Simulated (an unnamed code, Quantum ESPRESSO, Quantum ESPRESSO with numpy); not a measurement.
# LiC: band edges in two programs, part 2 of 5

How far can the band-edge numbers of LiC be trusted? Compute them twice, with different programs.

Quantum ESPRESSO 7.5 and the unnamed code; DFT PBEsol, scalar-relativistic, plane waves, PseudoDojo stringent norm-conserving pseudopotentials (the session's first sound run).

So far, gap on the ground-state mesh (eV): step 2 (ground state, Quantum ESPRESSO) 3.43.

## (3) Bands over the whole zone, Quantum ESPRESSO

A mesh of 12×12×12 points at fixed density shows where the extrema lie and feeds the interpolation.

The input, nscf.in:

```
 &control
  verbosity = 'high'
    calculation='nscf',
    prefix='x',
    outdir='./tmp',
    pseudo_dir='./pseudo',
 /
 &system
  nbnd = 17
    ibrav=0,
    nat=4,
    ntyp=2,
    ecutwfc=96.0,
    occupations='fixed',
 /
 &electrons
  diago_full_acc = .true.
  diago_thr_init = 1.0d-9
    conv_thr=1.0d-12,
    mixing_beta=0.7,
    electron_maxstep=100,
 /
ATOMIC_SPECIES
 Li      6.9400  Li.upf
 C      12.0110  C.upf
CELL_PARAMETERS angstrom
    -1.826000000    2.415600000    2.717200000
     1.826000000   -2.415600000    2.717200000
     1.826000000    2.415600000   -2.717200000
ATOMIC_POSITIONS crystal
 Li     0.736000000   0.236000000   0.500000000
 Li     0.264000000   0.764000000   0.500000000
 C      0.126900000   0.000000000   0.126900000
 C      0.873100000   0.000000000   0.873100000
K_POINTS automatic
 12 12 12 0 0 0
```

Command:

```
OMP_NUM_THREADS=1 mpirun -n 4 pw.x -nk 4 -in nscf.in > nscf.out
```

What it wrote:

```text
[banner, memory and clock lines left out]
Program PWSCF v.7.5

     Atomic positions and unit cell read from directory:
     ./tmp/x.save/

     Message from routine setup:
     using ibrav=0 with symmetry is DISCOURAGED, use correct ibrav instead

     G-vector sticks info

     bravais-lattice index     =            0
     lattice parameter (alat)  =       7.6883  a.u.
     unit-cell volume          =     323.5221 (a.u.)^3
     number of atoms/cell      =            4
     number of atomic types    =            2
     number of electrons       =        14.00
     number of Kohn-Sham states=           17
     kinetic-energy cutoff     =      96.0000  Ry
     charge density cutoff     =     384.0000  Ry
     Exchange-correlation= PBESOL
                           (   1   4  10   8   0   0   0)

     celldm(1)=   7.688324  celldm(2)=   0.000000  celldm(3)=   0.000000
     celldm(4)=   0.000000  celldm(5)=   0.000000  celldm(6)=   0.000000

     crystal axes: (cart. coord. in units of alat)
               a(1) = (  -0.448816   0.593734   0.667865 )
               a(2) = (   0.448816  -0.593734   0.667865 )
               a(3) = (   0.448816   0.593734  -0.667865 )

     reciprocal axes: (cart. coord. in units 2 pi/alat)
               b(1) = (  0.000000  0.842127  0.748654 )
               b(2) = (  1.114043  0.000000  0.748654 )
               b(3) = (  1.114043  0.842127  0.000000 )

     PseudoPot. # 1 for Li read from file:
     ./pseudo/Li.upf
     Pseudo is Norm-conserving, Zval =  3.0
     Using radial grid of 1944 points,  4 beta functions with:
                l(1) =   0
                l(2) =   0
                l(3) =   1
                l(4) =   1

     PseudoPot. # 2 for C  read from file:
     ./pseudo/C.upf
     Pseudo is Norm-conserving + core correction, Zval =  4.0
     Using radial grid of 1248 points,  4 beta functions with:
                l(1) =   0
                l(2) =   0
                l(3) =   1
                l(4) =   1

     atomic species   valence    mass     pseudopotential
     Li                3.00     6.94000     Li( 1.00)
     C                 4.00    12.01100     C ( 1.00)

      8 Sym. Ops., with inversion, found

   Cartesian axes

     site n.     atom                  positions (alat units)
         1        Li     tau(   1) = (   0.0000000   0.5937344   0.3152324  )
         2        Li     tau(   2) = (   0.4488156   0.0000000   0.3526328  )
         3        C      tau(   3) = (   0.0000000   0.1506898  -0.0000000  )
         4        C      tau(   4) = (   0.0000000   1.0367791  -0.0000000  )

   Crystallographic axes

     site n.     atom                  positions (cryst. coord.)
         1        Li     tau(   1) = (  0.7360000  0.2360000  0.5000000  )
         2        Li     tau(   2) = (  0.2640000  0.7640000  0.5000000  )
         3        C      tau(   3) = (  0.1269000  0.0000000  0.1269000  )
         4        C      tau(   4) = (  0.8731000  0.0000000  0.8731000  )

     number of k points=   280
                       cart. coord. in units 2pi/alat
        k(    1) = (   0.0000000   0.0000000   0.0000000), wk =   0.0011574
        k(    2) = (   0.0928369   0.0701773   0.0000000), wk =   0.0046296
        k(    3) = (   0.1856739   0.1403546   0.0000000), wk =   0.0046296
        k(    4) = (   0.2785108   0.2105318   0.0000000), wk =   0.0046296
        k(    5) = (   0.3713477   0.2807091   0.0000000), wk =   0.0046296
        k(    6) = (   0.4641846   0.3508864   0.0000000), wk =   0.0046296
        [...]

                       cryst. coord.
        k(    1) = (   0.0000000   0.0000000   0.0000000), wk =   0.0011574
        k(    2) = (   0.0000000  -0.0000000   0.0833333), wk =   0.0046296
        k(    3) = (   0.0000000  -0.0000000   0.1666667), wk =   0.0046296
        k(    4) = (  -0.0000000   0.0000000   0.2500000), wk =   0.0046296
        k(    5) = (   0.0000000  -0.0000000   0.3333333), wk =   0.0046296
        k(    6) = (  -0.0000000   0.0000000   0.4166667), wk =   0.0046296
        [...]

     Dense  grid:    41077 G-vectors     FFT dimensions: (  48,  48,  48)

     The potential is recalculated from file :
     ./tmp/x.save/charge-density

     Starting wfcs are   12 randomized atomic wfcs +    5 random wfcs

     Band Structure Calculation
     Davidson diagonalization with overlap

     Computing kpt #:     1  of    70 on this pool

     Computing kpt #:     2  of    70 on this pool

     Computing kpt #:     3  of    70 on this pool

     Computing kpt #:     4  of    70 on this pool

     Computing kpt #:     5  of    70 on this pool

     Computing kpt #:     6  of    70 on this pool

     Computing kpt #:     7  of    70 on this pool

     Computing kpt #:     8  of    70 on this pool

     Computing kpt #:     9  of    70 on this pool

     Computing kpt #:    10  of    70 on this pool

     Computing kpt #:    11  of    70 on this pool

     Computing kpt #:    12  of    70 on this pool

     Computing kpt #:    13  of    70 on this pool

     Computing kpt #:    14  of    70 on this pool

     Computing kpt #:    15  of    70 on this pool

     Computing kpt #:    16  of    70 on this pool

[...]
Computing kpt #:    63  of    70 on this pool

     Computing kpt #:    64  of    70 on this pool

     Computing kpt #:    65  of    70 on this pool

     Computing kpt #:    66  of    70 on this pool

     Computing kpt #:    67  of    70 on this pool

     Computing kpt #:    68  of    70 on this pool

     Computing kpt #:    69  of    70 on this pool

     Computing kpt #:    70  of    70 on this pool

     ethr =  1.00E-09,  avg # of iterations = 28.1

     End of band structure calculation

          k = 0.0000 0.0000 0.0000 (  5101 PWs)   bands (ev):

   -41.8269 -41.7829 -11.4672  -1.2385  -1.0441   0.2697   0.4067   4.2605
     7.5204   8.3301  10.3818  10.9239  13.1883  13.4199  14.7867  16.1380
    17.4969

          k = 0.0928 0.0702 0.0000 (  5111 PWs)   bands (ev):

   -41.8263 -41.7833 -11.4481  -1.5489  -0.7342   0.1827   0.3254   4.4105
     7.2650   8.4481  10.2469  10.9177  13.4605  13.5463  14.9665  16.4103
    17.2922

          k = 0.1857 0.1404 0.0000 (  5121 PWs)   bands (ev):

   -41.8245 -41.7845 -11.3953  -1.8800  -0.5069  -0.0331   0.2181   4.8087
     6.5570   8.7764  10.2369  10.9378  13.5682  14.1868  15.3946  16.7419
    17.1406

          k = 0.2785 0.2105 0.0000 (  5111 PWs)   bands (ev):

   -41.8222 -41.7862 -11.3212  -2.1305  -0.6494  -0.2901   0.3401   5.3417
     5.6920   9.2505  10.5271  11.0536  13.4897  15.1142  15.7224  16.0230
    17.5778

     [... levels at further points cut ...]
          k =-1.1140-0.8421-0.7487 (  5160 PWs)   bands (ev):

   -41.8100 -41.7978 -11.1794  -2.9468  -1.3820  -0.3997  -0.0144   7.7993
     8.6937   8.7608   9.9826  12.3669  12.4572  12.7867  15.7241  17.6603
    18.6977

     highest occupied, lowest unoccupied level (ev):     0.8299    4.2605

     XML data file, pseudopotentials, collected wavefunctions
```

Hardware: 4 MPI ranks of Arm Neoverse V2, shared host.

Numbers from this step:

```yaml
gap_on_the_band_mesh: 3.431 eV
```

## (4) Effective masses, Quantum ESPRESSO

Central differences along 13 directions give the curvature at each extremum. Two step lengths are used, which the caption names.

bands.in, as its differences from nscf.in of step 3:

```diff
@@ -2,3 +2,3 @@
   verbosity = 'high'
-    calculation='nscf',
+    calculation='bands',
     prefix='x',
@@ -34,3 +34,12 @@
  C      0.873100000   0.000000000   0.873100000
-K_POINTS automatic
- 12 12 12 0 0 0
+K_POINTS crystal
+ 265
+   0.000000000  0.000000000  0.000000000 1
+  -0.002324935  0.002324935  0.002324935 1
+   0.003075637 -0.003075637  0.003075637 1
+   0.003459646  0.003459646 -0.003459646 1
+   0.000530827 -0.000530827  0.003818782 1
+  -0.003818782  0.003818782 -0.000530827 1
+   0.000802362  0.004090317 -0.000802362 1
+  -0.004090317 -0.000802362  0.004090317 1
+      [... 257 more points cut here ...]
```

Command:

```
OMP_NUM_THREADS=1 mpirun -n 4 pw.x -nk 4 -in bands.in > bands.out
```

What it wrote:

```text
[banner, memory and clock lines left out]
Program PWSCF v.7.5

     Atomic positions and unit cell read from directory:
     ./tmp/x.save/

     Message from routine setup:
     using ibrav=0 with symmetry is DISCOURAGED, use correct ibrav instead

     G-vector sticks info

     bravais-lattice index     =            0
     lattice parameter (alat)  =       7.6883  a.u.
     unit-cell volume          =     323.5221 (a.u.)^3
     number of atoms/cell      =            4
     number of atomic types    =            2
     number of electrons       =        14.00
     number of Kohn-Sham states=           17
     kinetic-energy cutoff     =      96.0000  Ry
     charge density cutoff     =     384.0000  Ry
     Exchange-correlation= PBESOL
                           (   1   4  10   8   0   0   0)

     celldm(1)=   7.688324  celldm(2)=   0.000000  celldm(3)=   0.000000
     celldm(4)=   0.000000  celldm(5)=   0.000000  celldm(6)=   0.000000

     crystal axes: (cart. coord. in units of alat)
               a(1) = (  -0.448816   0.593734   0.667865 )
               a(2) = (   0.448816  -0.593734   0.667865 )
               a(3) = (   0.448816   0.593734  -0.667865 )

     reciprocal axes: (cart. coord. in units 2 pi/alat)
               b(1) = (  0.000000  0.842127  0.748654 )
               b(2) = (  1.114043  0.000000  0.748654 )
               b(3) = (  1.114043  0.842127  0.000000 )

     PseudoPot. # 1 for Li read from file:
     ./pseudo/Li.upf
     Pseudo is Norm-conserving, Zval =  3.0
     Using radial grid of 1944 points,  4 beta functions with:
                l(1) =   0
                l(2) =   0
                l(3) =   1
                l(4) =   1

     PseudoPot. # 2 for C  read from file:
     ./pseudo/C.upf
     Pseudo is Norm-conserving + core correction, Zval =  4.0
     Using radial grid of 1248 points,  4 beta functions with:
                l(1) =   0
                l(2) =   0
                l(3) =   1
                l(4) =   1

     atomic species   valence    mass     pseudopotential
     Li                3.00     6.94000     Li( 1.00)
     C                 4.00    12.01100     C ( 1.00)

      8 Sym. Ops., with inversion, found

   Cartesian axes

     site n.     atom                  positions (alat units)
         1        Li     tau(   1) = (   0.0000000   0.5937344   0.3152324  )
         2        Li     tau(   2) = (   0.4488156   0.0000000   0.3526328  )
         3        C      tau(   3) = (   0.0000000   0.1506898  -0.0000000  )
         4        C      tau(   4) = (   0.0000000   1.0367791  -0.0000000  )

   Crystallographic axes

     site n.     atom                  positions (cryst. coord.)
         1        Li     tau(   1) = (  0.7360000  0.2360000  0.5000000  )
         2        Li     tau(   2) = (  0.2640000  0.7640000  0.5000000  )
         3        C      tau(   3) = (  0.1269000  0.0000000  0.1269000  )
         4        C      tau(   4) = (  0.8731000  0.0000000  0.8731000  )

     number of k points=   265
                       cart. coord. in units 2pi/alat
        k(    1) = (   0.0000000   0.0000000   0.0000000), wk =   0.0075472
        k(    2) = (   0.0051802  -0.0000000  -0.0000000), wk =   0.0075472
        k(    3) = (   0.0000000   0.0051802   0.0000000), wk =   0.0075472
        k(    4) = (   0.0000000   0.0000000   0.0051802), wk =   0.0075472
        k(    5) = (   0.0036629   0.0036629   0.0000000), wk =   0.0075472
        k(    6) = (   0.0036629  -0.0036629  -0.0000000), wk =   0.0075472
        [...]

                       cryst. coord.
        k(    1) = (   0.0000000   0.0000000   0.0000000), wk =   0.0075472
        k(    2) = (  -0.0023249   0.0023249   0.0023249), wk =   0.0075472
        k(    3) = (   0.0030756  -0.0030756   0.0030756), wk =   0.0075472
        k(    4) = (   0.0034596   0.0034596  -0.0034596), wk =   0.0075472
        k(    5) = (   0.0005308  -0.0005308   0.0038188), wk =   0.0075472
        k(    6) = (  -0.0038188   0.0038188  -0.0005308), wk =   0.0075472
        [...]

     Dense  grid:    41077 G-vectors     FFT dimensions: (  48,  48,  48)

     The potential is recalculated from file :
     ./tmp/x.save/charge-density

     Starting wfcs are   12 randomized atomic wfcs +    5 random wfcs

     Band Structure Calculation
     Davidson diagonalization with overlap

     Computing kpt #:     1  of    67 on this pool

     Computing kpt #:     2  of    67 on this pool

     Computing kpt #:     3  of    67 on this pool

     Computing kpt #:     4  of    67 on this pool

     Computing kpt #:     5  of    67 on this pool

     Computing kpt #:     6  of    67 on this pool

     Computing kpt #:     7  of    67 on this pool

     Computing kpt #:     8  of    67 on this pool

     Computing kpt #:     9  of    67 on this pool

     Computing kpt #:    10  of    67 on this pool

     Computing kpt #:    11  of    67 on this pool

     Computing kpt #:    12  of    67 on this pool

     Computing kpt #:    13  of    67 on this pool

     Computing kpt #:    14  of    67 on this pool

     Computing kpt #:    15  of    67 on this pool

     Computing kpt #:    16  of    67 on this pool

[...]
Computing kpt #:    60  of    67 on this pool

     Computing kpt #:    61  of    67 on this pool

     Computing kpt #:    62  of    67 on this pool

     Computing kpt #:    63  of    67 on this pool

     Computing kpt #:    64  of    67 on this pool

     Computing kpt #:    65  of    67 on this pool

     Computing kpt #:    66  of    67 on this pool

     Computing kpt #:    67  of    67 on this pool

     ethr =  1.00E-09,  avg # of iterations = 26.4

     End of band structure calculation

          k = 0.0000 0.0000 0.0000 (  5101 PWs)   bands (ev):

   -41.8269 -41.7829 -11.4672  -1.2385  -1.0441   0.2697   0.4067   4.2605
     7.5204   8.3301  10.3818  10.9239  13.1883  13.4199  14.7867  16.1380
    17.4969

          k = 0.0052-0.0000-0.0000 (  5101 PWs)   bands (ev):

   -41.8269 -41.7829 -11.4672  -1.2385  -1.0441   0.2696   0.4065   4.2607
     7.5197   8.3304  10.3817  10.9238  13.1893  13.4201  14.7871  16.1387
    17.4967

          k = 0.0000 0.0052 0.0000 (  5101 PWs)   bands (ev):

   -41.8269 -41.7829 -11.4672  -1.2431  -1.0394   0.2694   0.4067   4.2610
     7.5202   8.3303  10.3810  10.9242  13.1884  13.4206  14.7871  16.1381
    17.4960

          k = 0.0000 0.0000 0.0052 (  5103 PWs)   bands (ev):

   -41.8269 -41.7829 -11.4672  -1.2388  -1.0442   0.2698   0.4066   4.2610
     7.5205   8.3303  10.3820  10.9238  13.1887  13.4207  14.7813  16.1425
    17.4964

     [... levels at further points cut ...]
          k = 0.2636 0.4182-0.0299 (  5130 PWs)   bands (ev):

   -41.8179 -41.7900 -11.2491  -2.6808  -0.7572  -0.6548   0.7536   5.4847
     6.4882   9.6550  10.4710  12.0134  13.0397  14.1708  14.8473  16.7641
    17.8896

     XML data file, pseudopotentials, collected wavefunctions
```

Hardware: 4 MPI ranks.

Numbers from this step:

- gap: 3.431 eV
- least direct gap at the extrema: 3.695 eV

Principal masses from central differences at 0.008 and 0.03 1/Å; none where several bands meet, where no mass tensor could be fitted or where the gap at the point is too small for a parabola; 0.04 and 0.08 1/Å away from Γ, extrapolated to zero step, since the plane-wave count jumps with k. Band extrema:

| band | point | k1 | k2 | k3 | valleys in the zone | degeneracy | E - E_VBM (eV) | direct gap there (eV) | m1 (m_e) | m2 (m_e) | m3 (m_e) | DOS mass of one valley (m_e) | conductivity mass (m_e) | non-parabolicity (1/eV) |
| --- | --- | --- | --- | --- | --- | --- | --- | --- | --- | --- | --- | --- | --- | --- |
| conduction | Γ | 0 | 0 | 0 | 1 | 1 | 3.431 | 3.854 | 0.473 | 0.491 | 1.3 | 0.67 | 0.609 | - |
| conduction | T | 0 | 0 | -0.5 | 2 | 1 | 3.497 | 3.695 | 0.628 | 0.885 | 0.931 | 0.803 | 0.79 | - |
| conduction | R | 0 | -0.5 | 0 | 2 | 1 | 3.677 | 4.495 | 0.452 | 1.43 | 1.65 | 1.02 | 0.853 | - |
| valence | W | 0.25 | 0.25 | 0.25 | 2 | 1 | 0 | 4.107 | 0.921 | 3.36 | 4.27 | 2.36 | 1.85 | - |
| valence | (0.16,-0.16,0.37) | 0.1612 | -0.1612 | 0.3709 | 4 | 1 | -0.063 | 4.968 | 0.924 | 3.53 | 4.43 | 2.44 | 1.89 | - |

Cartesian directions of the cell. Directional masses, by row:

```
      band              point  branch from the edge  offset from the edge (eV)  m along 100 (m_e)  m along 010 (m_e)  m along 001 (m_e)  m along 110 (m_e)  m along 101 (m_e)  m along 011 (m_e)  m along 111 (m_e)
conduction                  Γ                     1                          0               1.29              0.473              0.491              0.693              0.713              0.481              0.609
conduction                  T                     1                          0              0.645              0.854              0.931              0.814              0.762              0.891              0.849
conduction                  R                     1                          0              0.683               1.43              0.739              0.924               1.65              0.973               1.57
   valence                  W                     1                          0               4.27              0.921               3.36               1.52               3.76               1.45               1.85
   valence  (0.16,-0.16,0.37)                     1                          0               3.47              0.929               4.43               1.61               3.89               1.54               2.05
```

The refined gap is 3.431 eV, within a few meV of the value on the ground-state mesh.

## (5) Transport from the interpolated bands, Quantum ESPRESSO

Boltzmann transport with one relaxation time: doping only moves the chemical potential, and τ drops out of the Seebeck and Hall coefficients.

This step: DFT PBEsol, scalar-relativistic, plane waves, PseudoDojo stringent norm-conserving pseudopotentials (Quantum ESPRESSO with numpy post-processing).

Numbers from this step:

```yaml
hole_density_of_states_mass_at_300_k: 4.69 m_e, all valleys
electron_density_of_states_mass_at_300_k: 0.745 m_e, all valleys; rough where light
gap_used: 3.431 eV
```

Mean of the diagonal. Seebeck coefficient against n-type doping:

| n-type doping (cm^-3) | 300 K (μV/K) | 600 K (μV/K) | 900 K (μV/K) |
| --- | --- | --- | --- |
| 1.0e17 | -693 | -832 | -909 |
| 1.0e18 | -495 | -634 | -711 |
| 3.0e18 | -403 | -540 | -616 |
| 1.0e19 | -306 | -437 | -513 |
| 3.0e19 | -228 | -346 | -420 |
| 1.0e20 | -156 | -252 | -320 |
| 3.0e20 | -98.1 | -176 | -236 |
| 1.0e21 | -58.2 | -112 | -157 |

Mean of the diagonal. The Seebeck coefficient by p-type doping:

| p-type doping (cm^-3) | 300 K (μV/K) | 600 K (μV/K) | 900 K (μV/K) |
| --- | --- | --- | --- |
| 1.0e17 | 910 | 1009 | 1051 |
| 1.0e18 | 712 | 811 | 853 |
| 3.0e18 | 617 | 716 | 758 |
| 1.0e19 | 514 | 613 | 654 |
| 3.0e19 | 420 | 518 | 560 |
| 1.0e20 | 321 | 415 | 456 |
| 3.0e20 | 236 | 322 | 362 |
| 1.0e21 | 156 | 223 | 260 |

Settings: bands on 12×12×12 points, 1647 star functions (5 a point), sums on 63×72×77; no shift of the gap.

(Continued in part 3 of 5.)

[Launcher and loader lines and one remark on files are left out of these logs.]

[Logs are printed without paths, hosts, clocks, repeated set-up lines and the standing remarks that a program may print on its own settings, such as how far it seeks lower states.]

[Hosts, paths, dates, database ids (printed as entryN), source tags and the programs' standing remarks are cut or masked in the printed files.]
